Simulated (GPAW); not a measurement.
**A GW chain in GPAW: CsNbN2 (Fd-3m)**

How does a plane-wave GW calculation on CsNbN2 (Fd-3m) run from the first input to the gap?

Main program and level: GPAW 26.7.0; LDA and many-body steps on it, plane waves.

This is a report of a sequence of runs, with most program output left out.

## (1) The starting structure

Symmetry: Fd-3m, No. 227, cubic system. Conventional cell: a = 8.962 Å, b = 8.962 Å, c = 8.962 Å, α = 90.00°, β = 90.00°, γ = 90.00°. Nearest to Cs lie 12 N at 3.72 Å and 4 Cs at 3.88 Å and 4 Nb at 3.88 Å. Nearest to Nb lie 4 N at 1.94 Å. Nearest to N lie 2 Nb at 1.94 Å and 6 Cs at 3.72 Å. Farther neighbours and most contacts between anions are not listed.

The cell and positions are those that the Materials Project relaxed with its own functionals (PBE, PBE+U or r2SCAN), kept fixed. Spin-orbit coupling is left out unless a step names it.

## (2) Ground state

This step: GPAW 26.7.0; DFT, LDA, plane waves, PAW.

The ground-state density comes first.

Input file run.py:

```python
import json
import numpy as np
from gpaw.mpi import world
from ase import Atoms
from gpaw import GPAW, PW, FermiDirac

atoms = Atoms(['Cs', 'Cs', 'Nb', 'Nb', 'N', 'N', 'N', 'N'],
    cell=[[0.0000000000, 4.4811592912, 4.4811592912],
      [4.4811592912, 0.0000000000, 4.4811592912],
      [4.4811592912, 4.4811592912, 0.0000000000]],
    scaled_positions=[[0.2500000000, 0.2500000000, 0.2500000000],
      [0.0000000000, 0.0000000000, 0.0000000000],
      [0.7500000000, 0.7500000000, 0.7500000000],
      [0.5000000000, 0.5000000000, 0.5000000000],
      [0.6250000000, 0.6250000000, 0.6250000000],
      [0.1250000000, 0.6250000000, 0.6250000000],
      [0.6250000000, 0.1250000000, 0.6250000000],
      [0.6250000000, 0.6250000000, 0.1250000000]],
    pbc=(True, True, True))
calc = GPAW(mode=PW(600),
    xc='LDA',
    kpts={'size': (6, 6, 6), 'gamma': True},
    occupations=FermiDirac(0.001),
    nbands=-10,
    convergence={'density': 1e-6, 'bands': -3},
    maxiter=100,
    txt='gs.txt')
atoms.calc = calc
res = {'energy': atoms.get_potential_energy()}
kpts = calc.get_ibz_k_points()
res['kpts'] = kpts
res['eigenvalues'] = [calc.get_eigenvalues(kpt=k) for k in range(len(kpts))]
res['n_electrons'] = calc.get_number_of_electrons()
calc.write('gs.gpw')

if world.rank == 0:
    with open('result.json', 'w') as f:
        json.dump(res, f, default=lambda x: x.tolist())
```

Command:

```bash
> mpirun -n 4 gpaw python run.py
```

Run time: 2.4 min. Hardware: 4 MPI ranks of Arm Neoverse V1, shared host; peak memory 1.1 GiB.

Numbers from this step:

- total energy: -68.0721 eV
- gap: 1.557 eV
- k of the valence top: 0.5, 0.5, 0.5
- k of the conduction bottom: 0, 0, 0
- least direct gap: 1.569 eV

The gap is indirect, with the least direct gap 0.012 eV higher.

## (3) Empty states on the mesh, 2×2×2 mesh, 418 bands

The sums over transitions need many empty states on a uniform mesh; this step solves for them.

Input file run.py:

```python
import json
import numpy as np
from gpaw.mpi import world
from gpaw import GPAW

calc = GPAW('gs.gpw').fixed_density(kpts={'size': (2, 2, 2), 'gamma': True},
    nbands=487,
    convergence={'bands': 418},
    txt='nscf.txt')
calc.write('full.gpw', mode='all')
res = {}
kpts = calc.get_ibz_k_points()
res['kpts'] = kpts
res['eigenvalues'] = [calc.get_eigenvalues(kpt=k) for k in range(len(kpts))]
res['n_electrons'] = calc.get_number_of_electrons()

if world.rank == 0:
    with open('result.json', 'w') as f:
        json.dump(res, f, default=lambda x: x.tolist())
```

Command:

```bash
> mpirun -n 4 gpaw python run.py
```

It took 2.6 min on 4 MPI ranks; peak memory 1.1 GiB.

This step gave:

| Quantity | Value |
| --- | --- |
| gap | 1.557 eV |
| k of the valence top | 0.5, 0.5, 0.5 |
| k of the conduction bottom | 0, 0, 0 |
| least direct gap | 1.569 eV |
| k points computed | 3 |
| lowest point of the top converged band, above the valence top | 87.7258 eV |

On this mesh the gap is 1.557 eV.

## (4) Screening and self-energy, 2×2×2 mesh, 189 bands, screening to 60 eV

Now the one-shot GW correction: screening in the RPA, then the self-energy of the levels asked for.

This step: G0W0 on LDA, plane waves, PAW.

Input file run.py:

```python
import json
import numpy as np
from gpaw.mpi import world
from gpaw.response.g0w0 import G0W0

gw = G0W0('full.gpw',
    filename='gw',
    kpts=[0, 2],
    bands=(30, 34),
    ecut=60,
    nbands=189,
    integrate_gamma='WS',
    ppa=True)
gw.calculate()
res = {mode: {k: v for k, v in r.items() if k != 'sigma_eskwn'}
       for mode, r in gw.all_results.items()}

if world.rank == 0:
    with open('result.json', 'w') as f:
        json.dump(res, f, default=lambda x: x.tolist())
```

Command:

```bash
> mpirun -n 4 gpaw python run.py
```

Elapsed: 31 s, on 4 MPI ranks; peak memory 2.1 GiB.

This step gave:

| Quantity | Value |
| --- | --- |
| G0W0 gap on the points computed | 2.791 eV |
| least direct G0W0 gap on the computed points | 2.805 eV |
| Z at the valence top | 0.7580 |
| Z at the conduction bottom | 0.7942 |
| starting gap on the mesh | 1.557 eV |
| k of the valence top | 0.5, 0.5, 0.5 |
| k of the conduction bottom | 0, 0, 0 |

The gap on the mesh goes from 1.56 eV to 2.79 eV, a correction of +1.23 eV.

Limits: finite bands, cutoff and mesh; no spin-orbit coupling; coarse k mesh. v1 is the top filled band, c1 the lowest empty one. The levels before and after the correction (eV, zero at the valence-band top of each column):

|  | conduction bottom | valence top |
| --- | --- | --- |
| Kohn-Sham | 1.56 | 0.00 |
| G0W0 | 2.79 | 0.00 |

|  | level | energy (eV) |
| --- | --- | --- |
| Kohn-Sham | Γ v2-v1 | -0.012 |
| Kohn-Sham | Γ c1-c2 | 1.557 |
| Kohn-Sham | (0.5 0.5 0.5) v2 | -0.896 |
| Kohn-Sham | (0.5 0.5 0.5) v1 | 0.000 |
| Kohn-Sham | (0.5 0.5 0.5) c1-c2 | 2.054 |
| G0W0 | Γ v2-v1 | -0.013 |
| G0W0 | Γ c1-c2 | 2.791 |
| G0W0 | (0.5 0.5 0.5) v2 | -1.058 |
| G0W0 | (0.5 0.5 0.5) v1 | 0.000 |
| G0W0 | (0.5 0.5 0.5) c1-c2 | 3.183 |

## (5) Where the time went

Times are wall times on 4 MPI ranks of Arm Neoverse V1, shared host, good to a factor of about two.

| step | time | share | memory (GiB) |
| --- | --- | --- | --- |
| ground state | 2.4 min | 44 % | 1.1 |
| empty states on the mesh | 2.6 min | 47 % | 1.1 |
| screening and self-energy | 31 s | 9 % | 2.1 |

## (6) Summary of results

| Property | Result |
| --- | --- |
| LDA gap | 1.56 eV, indirect (only 12 meV under the direct gap) |
| G0W0 gap on the mesh | 2.79 eV |
| GW settings | 2×2×2 mesh, 189 bands, screening to 60 eV, Godby-Needs plasmon pole |
| known limits | not at the basis limit; no spin-orbit coupling; coarse k mesh |

What this shows: G0W0 moves the gap on the mesh from 1.56 eV to 2.79 eV (+1.23 eV), with Z of 0.76 and 0.79 at the edges. Only 2 of the mesh's irreducible points were corrected, so a valley elsewhere could overtake. Bands and cutoff are finite, so the gap is not at the basis limit. The miss can reach some tenths of an eV and take either sign; the mesh is an error of its own. These stock PAW sets were not made for GW. In the G0W0 run levels were corrected at 2 k points alone, so a gap called «on the mesh» is the least over those, and an edge elsewhere would be missed. The 2×2×2 mesh is coarse for this cell, which bears on the long-range parts of exchange and screening. The many-body steps are scalar-relativistic: spin-orbit coupling is not in them.

[Paths, hosts, dates, memory and timing lines, banners, echoed tables and standing remarks are left out of the program output.]

[Logs are printed without paths, hosts, clocks, repeated set-up lines and the standing remarks that a program may print on its own settings, such as how far it seeks lower states.]

[Runs of the session that timed out or met a known fault of the program may be left out.]

[Hosts, paths, dates, database ids (printed as entryN), source tags and the programs' standing remarks are cut or masked in the printed files.]
